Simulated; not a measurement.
# ZnCdTe2: band edges against volume, part 2 of 4

How does the volume move the gap of ZnCdTe2? The cell was relaxed beforehand at this level; its volume lies 6.0 % under that of the starting entry.

DFT PBEsol, scalar-relativistic, plane waves, PAW.

So far, gap on the ground-state mesh (eV): step 2 (tighter thresholds) 0.713.

## Step 5: Curvature at the band edges, V/V0 1.06

Central differences along 13 directions give the curvature at each extremum. Two step lengths are used, which the caption names.

input.yaml

```yaml
crystal:
  lattice:
    - [2.2604702515, 1.3050831082, 7.4153917446]
    - [-2.2604702515, 1.3050831082, 7.4153917446]
    - [0.0, -2.6101662164, 7.4153917447]
  atoms:
    - { symbol: Zn, position: [0.4997397579, 0.4997397579, 0.4997397579] }
    - { symbol: Cd, position: [0.0010673538, 0.0010673538, 0.0010673538] }
    - { symbol: Te, position: [0.1293558087, 0.1293558087, 0.1293558087] }
    - { symbol: Te, position: [0.6198370796, 0.6198370796, 0.6198370796] }
kpoints:
  mp_grid: { grid: [9, 9, 9] }
hamiltonian:
  xc: pbesol
scf:
  occupations: { method: gaussian, width: 0.01 }
  n_extra_bands: 10
output:
  eigenvalues: true
  eigenstates:
    kpoints:
      - [0.0, 0.0, 0.0]
      - [0.00287812, -0.00287812, 0.0]
      - [0.001661683, 0.001661683, -0.003323367]
      - [0.00944157, 0.00944157, 0.00944157]
      - [0.003210126, -0.000860151, -0.002349975]
      - [0.000860151, -0.003210126, 0.002349975]
      - [0.008711336, 0.00464106, 0.006676198]
      - [-0.00464106, -0.008711336, -0.006676198]
      [... 98 more points cut here ...]
checkpoint:
  read: start.run
  write: ck
  compress: false
  write_wavefunctions: false
  write_every: 100000
```

Launch:

```console
dft run input.yaml --threads 4 --pin off --max-ram 8192MiB --backend cpu --events-out ev --progress --plain --runs-dir out
```

Numbers of over 12 decimals in the logs are rounded to 6 here.

The log of the run:

```text
[...]
Crystal: 4 atoms, lattice volume = 131.257 Å³
Basis set: ecut = 420 eV, 2527 PW (Γ), FFT grids on a1−a3, a2−a3, a3
Bands: 42, of which v1, the nominal top of the filled ones, is band 32 counted from 1 (31 counted from 0)
Symmetry: 6 space group operations
[...]
k-points: 85 of 729 (time reversal used)
[...]
SCF iter   3: F=-25269.437048 eV  HF=-25269.437048 eV  |F-HF|=6.55e-11  |Δ(HF+E_count)|=  1.38e-10  Δρ=3.04e-7  dr2=7.29e-11  ethr=1.00e-12  ⟨swp⟩=1.0  Hψ=7905  notcnv=0
SCF 1 converged in 3 iterations: F = -25269.437048 eV  dr2 = 7.29e-11
[...]
SCF converged after 3 iterations
Free energy (F): -25269.437048 eV
[...]
Internal energy: -25269.437048 eV  (E = F + TS)
E sigma→0 (E₀):  -25269.437048 eV
Fermi energy:    6.763928 eV
[...]
--- Band table (eV; the first three rows and the last of 85) ---
  k-point 0: bands = [... 28 lower, 5.6285, 6.3683, 6.4910, 6.4910, 7.0368, 8.2069, 10.9008, 10.9008, ... 6 higher]
  k-point 1: bands = [... 28 lower, 5.5209, 5.5475, 6.2680, 6.3134, 7.9114, 8.7656, 10.6443, 11.1592, ... 6 higher]
  k-point 2: bands = [... 28 lower, 4.4170, 5.2789, 5.8721, 5.9218, 8.7121, 9.4049, 10.3791, 11.3062, ... 6 higher]
  k-point 84: bands = [... 28 lower, 5.2584, 5.6276, 5.8143, 6.1558, 8.5045, 9.2103, 10.5634, 11.3871, ... 6 higher]
```

Run time: 21 s. Hardware: 4 threads of Arm Neoverse V2, shared host; peak memory 0.65 GiB; 82 s of CPU time.

Numbers from this step:

| Quantity | Value |
| --- | --- |
| gap | 0.5458 eV |
| least direct gap at the extrema | 0.5458 eV |

Principal masses from central differences at 0.008 and 0.03 1/Å; none where several bands meet, where no mass tensor could be fitted or where the gap at the point is too small for a parabola. Band extrema:

```tsv
band	point	k1	k2	k3	valleys in the zone	degeneracy	E - E_VBM (eV)	direct gap there (eV)	m1 (m_e)	m2 (m_e)	m3 (m_e)	DOS mass of one valley (m_e)	conductivity mass (m_e)	non-parabolicity (1/eV)
conduction	Γ	0	0	0	1	1	0.5458	0.5458	0.0514	0.0514	0.0615	0.0545	0.0543	1.7
valence	Γ	0	0	0	1	2	0	0.5458	-	-	-	-	-	-
```

Cartesian directions of the cell. Directional masses, by row:

```tsv
band	point	branch from the edge	offset from the edge (eV)	m along 100 (m_e)	m along 010 (m_e)	m along 001 (m_e)	m along 110 (m_e)	m along 101 (m_e)	m along 011 (m_e)	m along 111 (m_e)
conduction	Γ	1	0	0.0514	0.0514	0.0615	0.0514	0.056	0.056	0.0543
valence	Γ	1	0	0.753	0.749	1.22	0.751	0.975	2.51	0.626
valence	Γ	2	0	0.0494	0.0494	1.22	0.0494	0.0958	0.0904	0.0756
```

Band alignment, in eV, zero at the valence-band maximum:

```tsv
	energy (eV)
conduction Γ	0.55
valence Γ	0.00
valence Γ	0.00
```

At V/V0 = 1.06 the gap is 0.55 eV, from Γ to Γ.

## Step 6: Another volume, V/V0 1.03

The next volume of the series.

The cell differs from the one that the last finished run ended in (a 7.861 → 7.798 Å, b 7.861 → 7.798 Å, c 7.861 → 7.798 Å).

input.yaml

```yaml
crystal:
  lattice:
    - [2.2369474942, 1.291502238, 7.3578591444]
    - [-2.2369474942, 1.291502238, 7.3578591444]
    - [0.0, -2.5830044759, 7.3578591444]
  atoms:
    - { symbol: Zn, position: [0.4993356644, 0.4993356644, 0.4993356644] }
    - { symbol: Cd, position: [0.0016247096, 0.0016247096, 0.0016247096] }
    - { symbol: Te, position: [0.1295802743, 0.1295802743, 0.1295802743] }
    - { symbol: Te, position: [0.6194593517, 0.6194593517, 0.6194593517] }
kpoints:
  mp_grid: { grid: [9, 9, 9] }
hamiltonian:
  xc: pbesol
scf:
  occupations: { method: gaussian, width: 0.02 }
output:
  forces: true
  stress: true
  eigenvalues: true
relax:
  adjacent_minimum: "off"
  f_tol: 0.001
  max_steps: 60
  cell: { stress_tol: 0.02, fix: [volume] }
```

The log of the run:

```text
[...]
Crystal: 4 atoms, lattice volume = 127.542 Å³
Basis set: ecut = 420 eV, 2479 PW (Γ), FFT grids on a1−a3, a2−a3, a3, exchange–correlation on 60×60×108 points (8 copies of the dense FFT grid, shifted against one another)
Bands: 39, of which v1, the nominal top of the filled ones, is band 32 counted from 1 (31 counted from 0)
Symmetry: 6 space group operations
[...]
--- Relaxed structure (4 steps of the walk, 3 accepted, 1 SCFs on fresh bases) ---
[...]
cell:  # Å, volume = 127.5421 Å³
    - [2.237874, 1.292037, 7.351771]
    - [-2.237874, 1.292037, 7.351771]
    - [0, -2.584074, 7.351771]
  atoms:
    - { symbol: Zn, position: [0.499540, 0.499540, 0.499540] }
    - { symbol: Cd, position: [0.00134044, 0.00134044, 0.00134044] }
    - { symbol: Te, position: [0.129463, 0.129463, 0.129463] }
    - { symbol: Te, position: [0.619656, 0.619656, 0.619656] }
[key lines of the parts left out:]
SCF converged after 6 iterations
Free energy (F): -25269.478002 eV
Fermi energy:    7.196926 eV
P = ⅓ Tr σ = -1.2338 GPa (-12.338 kbar)
```

It took 51 s on 4 threads; peak memory 0.68 GiB.

Step by step:

```tsv
step	energy less that of the first step (eV)	largest force component (eV/Å)	pressure (GPa)	volume (Å³)
1	0.0000	0.0296	-1.25	127.54
2	0.0000	0.0367	-1.21	127.54
3	-0.0002	0.0043	-1.24	127.54
4	-0.0002	0.0006	-1.23	127.54
5*	-0.0002	0.0006	-1.23	127.54
```

Relaxation steps marked * repeat the geometry before them on a plane-wave basis chosen anew for their cell, so energy and pressure can jump there. Relaxation step 2 was tried and not accepted.

The run keeps the 6 symmetry operations that it works with, so distortions that break them were not tested.

```tsv
conventional cell, symmetrised	before	after	change
a (Å)	4.474	4.476	+0.0 %
b (Å)	4.474	4.476	+0.0 %
c (Å)	22.074	22.055	-0.1 %
volume (Å³/atom)	31.89	31.89	+0.0 %
```

The relaxed structure:

```xyz
4
Lattice="2.2379 1.2920 7.3518 -2.2379 1.2920 7.3518 0.0000 -2.5841 7.3518" Properties=species:S:1:pos:R:3 pbc="T T T"
Zn    0.0000    0.0000   11.0175
Cd    0.0000    0.0000    0.0296
Te    0.0000    0.0000    2.8553
Te    0.0000    0.0000   13.6667
```

The cell grew by 0.0 % in volume. First to last step the energy falls by 0.000 eV, across changes of basis; the largest move, 0.006 Å, is that of Cd2.

## Step 7: Bands over the whole zone, V/V0 1.03

input.yaml

```yaml
crystal:
  lattice:
    - [2.2378735892, 1.2920369191, 7.3517706268]
    - [-2.2378735892, 1.2920369191, 7.3517706268]
    - [0.0, -2.5840738382, 7.3517706268]
  atoms:
    - { symbol: Zn, position: [0.4995403694, 0.4995403694, 0.4995403694] }
    - { symbol: Cd, position: [0.0013404415, 0.0013404415, 0.0013404415] }
    - { symbol: Te, position: [0.1294627097, 0.1294627097, 0.1294627097] }
    - { symbol: Te, position: [0.6196564795, 0.6196564795, 0.6196564795] }
kpoints:
  mp_grid: { grid: [9, 9, 9] }
  band_path:
    path:
      - [[0.0, 0.0, 0.0], [-0.5, -0.5, -0.5], [-0.5, -0.18725754, -0.81274246]]
      - [[-0.18725754, 0.18725754, -0.5], [0.0, 0.0, -0.5], [0.0, 0.0, 0.0], [0.0, 0.34362877, -0.34362877]]
      - [[-0.34362877, 0.0, -0.65637123], [-0.5, 0.0, -0.5], [0.0, 0.0, 0.0]]
    npoints: 8
hamiltonian:
  xc: pbesol
scf:
  occupations: { method: gaussian, width: 0.01 }
  n_extra_bands: 10
output:
  eigenvalues: true
  boltztrap: { nscf_kmesh: [12, 12, 12] }
checkpoint:
  read: start.run
  write: ck
  compress: false
  write_wavefunctions: false
  write_every: 100000
```

The log of the run:

```text
[...]
Crystal: 4 atoms, lattice volume = 127.542 Å³
Basis set: ecut = 420 eV, 2473 PW (Γ), FFT grids on a1−a3, a2−a3, a3
Bands: 42, of which v1, the nominal top of the filled ones, is band 32 counted from 1 (31 counted from 0)
Symmetry: 6 space group operations
[...]
k-points: 85 of 729 (time reversal used)
[...]
--- Band table (eV; the first three rows and the last of 85) ---
  k-point 0: bands = [... 28 lower, 5.9648, 6.7427, 6.8830, 6.8830, 7.5104, 8.6378, 11.2615, 11.2615, ... 6 higher]
  k-point 1: bands = [... 28 lower, 5.8504, 5.9350, 6.6393, 6.6951, 8.3753, 9.2076, 11.0013, 11.5269, ... 6 higher]
  k-point 2: bands = [... 28 lower, 4.7583, 5.5935, 6.2244, 6.2837, 9.1652, 9.8356, 10.7407, 11.7066, ... 6 higher]
  k-point 84: bands = [... 28 lower, 5.5711, 5.9581, 6.1736, 6.5332, 8.9412, 9.6941, 10.9378, 11.7972, ... 6 higher]
[key lines of the parts left out:]
SCF converged after 3 iterations
Free energy (F): -25269.478035 eV
Fermi energy:    7.196767 eV
```

The job ended after 31 s (4 threads; peak memory 0.78 GiB).

## Step 8: Curvature at the band edges, V/V0 1.03

input.yaml, the sections that differ from step 7:

```yaml
kpoints:
  mp_grid: { grid: [9, 9, 9] }
output:
  eigenvalues: true
  eigenstates:
    kpoints:
      - [0.0, 0.0, 0.0]
      - [0.002849349, -0.002849349, 0.0]
      - [0.001645072, 0.001645072, -0.003290145]
      - [0.009360565, 0.009360565, 0.009360565]
      - [0.003178036, -0.000851552, -0.002326484]
      - [0.000851552, -0.003178036, 0.002326484]
      - [0.008633713, 0.004604125, 0.006618919]
      - [-0.004604125, -0.008633713, -0.006618919]
      [... 151 more points cut here ...]
# crystal, hamiltonian, scf, checkpoint: as in step 7
```

The log of the run:

```text
[...]
Crystal: 4 atoms, lattice volume = 127.542 Å³
Basis set: ecut = 420 eV, 2473 PW (Γ), FFT grids on a1−a3, a2−a3, a3
Bands: 42, of which v1, the nominal top of the filled ones, is band 32 counted from 1 (31 counted from 0)
Symmetry: 6 space group operations
[...]
k-points: 85 of 729 (time reversal used)
[...]
--- Band table (eV; the first three rows and the last of 85) ---
  k-point 0: bands = [... 28 lower, 5.9648, 6.7427, 6.8830, 6.8830, 7.5104, 8.6378, 11.2615, 11.2615, ... 6 higher]
  k-point 1: bands = [... 28 lower, 5.8504, 5.9350, 6.6393, 6.6951, 8.3753, 9.2076, 11.0013, 11.5269, ... 6 higher]
  k-point 2: bands = [... 28 lower, 4.7583, 5.5935, 6.2244, 6.2837, 9.1652, 9.8356, 10.7407, 11.7066, ... 6 higher]
  k-point 84: bands = [... 28 lower, 5.5711, 5.9581, 6.1736, 6.5332, 8.9412, 9.6941, 10.9378, 11.7972, ... 6 higher]
[key lines of the parts left out:]
SCF converged after 3 iterations
Free energy (F): -25269.478035 eV
Fermi energy:    7.196767 eV
```

Wall time 26 s (4 threads); peak memory 0.71 GiB; 1.7 min of CPU time.

Principal masses from central differences at 0.008 and 0.03 1/Å; none where several bands meet, where no mass tensor could be fitted or where the gap at the point is too small for a parabola. Band extrema:

```tsv
band	point	k1	k2	k3	valleys in the zone	degeneracy	E - E_VBM (eV)	direct gap there (eV)	m1 (m_e)	m2 (m_e)	m3 (m_e)	DOS mass of one valley (m_e)	conductivity mass (m_e)	non-parabolicity (1/eV)
conduction	Γ	0	0	0	1	1	0.6274	0.6274	0.0576	0.0576	0.0694	0.0613	0.0611	1.5
conduction	F	0	-0.5	-0.5	3	1	1.576	2.373	0.145	0.159	2.56	0.39	0.222	-
valence	Γ	0	0	0	1	2	0	0.6274	-	-	-	-	-	-
```

At V/V0 = 1.03 the gap is 0.63 eV, from Γ to Γ, against 0.55 eV (Γ to Γ) at 1.06.

## Step 9: Another volume, V/V0 0.97

The next volume of the series.

The cell differs from the one that the last finished run ended in (a 7.793 → 7.644 Å, b 7.793 → 7.644 Å, c 7.793 → 7.644 Å).

input.yaml

```yaml
crystal:
  lattice:
    - [2.1926398031, 1.2659211806, 7.2121204755]
    - [-2.1926398031, 1.2659211806, 7.2121204755]
    - [0.0, -2.5318423611, 7.2121204755]
  atoms:
    - { symbol: Zn, position: [0.4993356644, 0.4993356644, 0.4993356644] }
    - { symbol: Cd, position: [0.0016247096, 0.0016247096, 0.0016247096] }
    - { symbol: Te, position: [0.1295802743, 0.1295802743, 0.1295802743] }
    - { symbol: Te, position: [0.6194593517, 0.6194593517, 0.6194593517] }
kpoints:
  mp_grid: { grid: [9, 9, 9] }
hamiltonian:
  xc: pbesol
scf:
  occupations: { method: gaussian, width: 0.02 }
output:
  forces: true
  stress: true
  eigenvalues: true
relax:
  adjacent_minimum: "off"
  f_tol: 0.001
  max_steps: 60
  cell: { stress_tol: 0.02, fix: [volume] }
```

The log of the run:

```text
[...]
Crystal: 4 atoms, lattice volume = 120.112 Å³
Basis set: ecut = 420 eV, 2389 PW (Γ), FFT grids on a1−a3, a2−a3, a3, exchange–correlation on 60×60×108 points (8 copies of the dense FFT grid, shifted against one another)
Bands: 39, of which v1, the nominal top of the filled ones, is band 32 counted from 1 (31 counted from 0)
Symmetry: 6 space group operations
[...]
--- Relaxed structure (4 steps of the walk, 4 accepted, 1 SCFs on fresh bases) ---
[...]
cell:  # Å, volume = 120.1125 Å³
    - [2.191268, 1.265129, 7.221157]
    - [-2.191268, 1.265129, 7.221157]
    - [0, -2.530258, 7.221157]
  atoms:
    - { symbol: Zn, position: [0.499133, 0.499133, 0.499133] }
    - { symbol: Cd, position: [0.00194178, 0.00194178, 0.00194178] }
    - { symbol: Te, position: [0.129698, 0.129698, 0.129698] }
    - { symbol: Te, position: [0.619227, 0.619227, 0.619227] }
[key lines of the parts left out:]
SCF converged after 6 iterations
Free energy (F): -25269.476293 eV
Fermi energy:    8.148047 eV
P = ⅓ Tr σ = 1.4593 GPa (14.593 kbar)
```

The job ended after 46 s (4 threads; peak memory 0.65 GiB; 3 min of CPU time).

Step by step:

```tsv
step	energy less that of the first step (eV)	largest force component (eV/Å)	pressure (GPa)	volume (Å³)
1	0.0000	0.0327	1.49	120.11
2	0.0000	0.0452	1.44	120.11
3	-0.0003	0.0019	1.46	120.11
4	-0.0003	0.0007	1.46	120.11
5*	-0.0003	0.0007	1.46	120.11
```

Relaxation steps marked * repeat the geometry before them on a plane-wave basis chosen anew for their cell, so energy and pressure can jump there.

The run keeps the 6 symmetry operations that it works with, so distortions that break them were not tested.

```tsv
conventional cell, symmetrised	before	after	change
a (Å)	4.385	4.383	-0.1 %
b (Å)	4.385	4.383	-0.1 %
c (Å)	21.636	21.663	+0.1 %
volume (Å³/atom)	30.03	30.03	+0.0 %
```

The cell grew by 0.0 % in volume. From the first step to the last the energy fell by 0.000 eV, across changes of basis, and the largest move was 0.007 Å (Cd2).

## Step 10: Bands over the whole zone, V/V0 0.97

input.yaml

```yaml
crystal:
  lattice:
    - [2.191267507, 1.2651288851, 7.2211565824]
    - [-2.191267507, 1.2651288851, 7.2211565824]
    - [0.0, -2.5302577701, 7.2211565824]
  atoms:
    - { symbol: Zn, position: [0.4991332016, 0.4991332016, 0.4991332016] }
    - { symbol: Cd, position: [0.0019417797, 0.0019417797, 0.0019417797] }
    - { symbol: Te, position: [0.1296982164, 0.1296982164, 0.1296982164] }
    - { symbol: Te, position: [0.6192268023, 0.6192268023, 0.6192268023] }
kpoints:
  mp_grid: { grid: [9, 9, 9] }
  band_path:
    path:
      - [[0.0, 0.0, 0.0], [-0.5, -0.5, -0.5], [-0.5, -0.18712945, -0.81287055]]
      - [[-0.18712945, 0.18712945, -0.5], [0.0, 0.0, -0.5], [0.0, 0.0, 0.0], [0.0, 0.34356473, -0.34356473]]
      - [[-0.34356473, 0.0, -0.65643527], [-0.5, 0.0, -0.5], [0.0, 0.0, 0.0]]
    npoints: 8
hamiltonian:
  xc: pbesol
scf:
  occupations: { method: gaussian, width: 0.01 }
  n_extra_bands: 10
output:
  eigenvalues: true
  boltztrap: { nscf_kmesh: [12, 12, 12] }
checkpoint:
  read: start.run
  write: ck
  compress: false
  write_wavefunctions: false
  write_every: 100000
```

The log of the run:

```text
[...]
Crystal: 4 atoms, lattice volume = 120.112 Å³
Basis set: ecut = 420 eV, 2389 PW (Γ), FFT grids on a1−a3, a2−a3, a3
Bands: 42, of which v1, the nominal top of the filled ones, is band 32 counted from 1 (31 counted from 0)
Symmetry: 6 space group operations
[...]
k-points: 85 of 729 (time reversal used)
[...]
--- Band table (eV; the first three rows and the last of 85) ---
  k-point 0: bands = [... 28 lower, 6.7039, 7.5644, 7.7468, 7.7468, 8.5489, 9.5836, 12.0492, 12.0492, ... 6 higher]
  k-point 1: bands = [... 28 lower, 6.5740, 6.7851, 7.4554, 7.5354, 9.3929, 10.1727, 11.7819, 12.3303, ... 6 higher]
  k-point 2: bands = [... 28 lower, 5.5170, 6.2835, 6.9989, 7.0801, 10.1397, 10.7698, 11.5335, 12.5923, ... 6 higher]
  k-point 84: bands = [... 28 lower, 6.2585, 6.6842, 6.9651, 7.3634, 9.8946, 10.7473, 11.7574, 12.6265, ... 6 higher]
[key lines of the parts left out:]
SCF converged after 3 iterations
Free energy (F): -25269.476323 eV
Fermi energy:    8.147923 eV
```

Wall time 28 s (4 threads); peak memory 0.75 GiB; 1.8 min of CPU time.

Electronic bands along the path, in eV, zero at the Fermi level of the run; v1 is the highest filled band, c1 the lowest empty one:

```tsv
point	v4	v3	v2	v1	c1	c2	c3	c4
Γ	-1.44	-0.58	-0.40	-0.40	0.40	1.44	3.90	3.90
halfway	-1.36	-1.36	-0.54	-0.54	0.99	1.80	3.94	4.09
T	-1.24	-1.24	-0.72	-0.72	1.12	2.08	4.28	4.28
halfway	-2.54	-2.36	-1.77	-1.50	2.45	2.93	3.17	3.80
H2	-3.52	-3.19	-2.20	-2.10	2.45	2.58	4.39	4.73
jump to H0	-3.52	-3.19	-2.20	-2.10	2.45	2.58	4.39	4.73
halfway	-3.39	-3.18	-2.41	-2.12	3.21	3.37	3.95	4.32
L	-3.01	-2.91	-2.33	-1.79	1.97	2.75	3.95	4.22
halfway	-2.92	-1.94	-1.30	-1.19	2.07	2.68	3.37	4.64
Γ	-1.44	-0.58	-0.40	-0.40	0.40	1.44	3.90	3.90
halfway	-3.21	-2.49	-1.96	-0.91	2.34	3.33	3.98	4.23
S0	-3.63	-3.14	-2.29	-2.08	2.29	3.18	3.92	4.74
jump to S2	-3.63	-3.14	-2.29	-2.08	2.29	3.18	3.92	4.74
halfway	-3.19	-2.51	-2.14	-1.64	1.92	2.12	2.93	4.08
F	-2.67	-2.65	-1.42	-1.29	1.19	1.79	1.93	4.56
halfway	-2.85	-2.13	-1.02	-0.90	1.47	2.39	4.05	4.57
Γ	-1.44	-0.58	-0.40	-0.40	0.40	1.44	3.90	3.90
```

The path shows a direct gap of 0.80 eV (valence top at Γ, conduction bottom at Γ).

## Step 11: Curvature at the band edges, V/V0 0.97

input.yaml, the sections that differ from step 10:

```yaml
kpoints:
  mp_grid: { grid: [9, 9, 9] }
output:
  eigenvalues: true
  eigenstates:
    kpoints:
      - [0.0, 0.0, 0.0]
      - [0.002790008, -0.002790008, 0.0]
      - [0.001610812, 0.001610812, -0.003221624]
      - [0.009194262, 0.009194262, 0.009194262]
      - [0.00311185, -0.000833818, -0.002278032]
      - [0.000833818, -0.00311185, 0.002278032]
      - [0.008474159, 0.004528491, 0.006501325]
      - [-0.004528491, -0.008474159, -0.006501325]
      [... 151 more points cut here ...]
# crystal, hamiltonian, scf, checkpoint: as in step 10
```

The log of the run:

```text
[...]
Crystal: 4 atoms, lattice volume = 120.112 Å³
Basis set: ecut = 420 eV, 2389 PW (Γ), FFT grids on a1−a3, a2−a3, a3
Bands: 42, of which v1, the nominal top of the filled ones, is band 32 counted from 1 (31 counted from 0)
Symmetry: 6 space group operations
[...]
k-points: 85 of 729 (time reversal used)
[...]
--- Band table (eV; the first three rows and the last of 85) ---
  k-point 0: bands = [... 28 lower, 6.7039, 7.5644, 7.7468, 7.7468, 8.5489, 9.5836, 12.0492, 12.0492, ... 6 higher]
  k-point 1: bands = [... 28 lower, 6.5740, 6.7851, 7.4554, 7.5354, 9.3929, 10.1727, 11.7819, 12.3303, ... 6 higher]
  k-point 2: bands = [... 28 lower, 5.5170, 6.2835, 6.9989, 7.0801, 10.1397, 10.7698, 11.5335, 12.5923, ... 6 higher]
  k-point 84: bands = [... 28 lower, 6.2585, 6.6842, 6.9651, 7.3634, 9.8946, 10.7473, 11.7574, 12.6265, ... 6 higher]
[key lines of the parts left out:]
SCF converged after 3 iterations
Free energy (F): -25269.476323 eV
Fermi energy:    8.147923 eV
```

Elapsed: 24 s, on 4 threads; peak memory 0.7 GiB.

At V/V0 = 0.97 the gap is 0.80 eV, from Γ to Γ, against 0.63 eV (Γ to Γ) at 1.03.

(Continued in part 3 of 4.)

[Launcher and loader lines and one remark on files are left out of these logs.]

[Logs are printed without paths, hosts, clocks, repeated set-up lines and the standing remarks that a program may print on its own settings, such as how far it seeks lower states.]

[Hosts, paths, dates, database ids (printed as entryN), source tags and the programs' standing remarks are cut or masked in the printed files.]
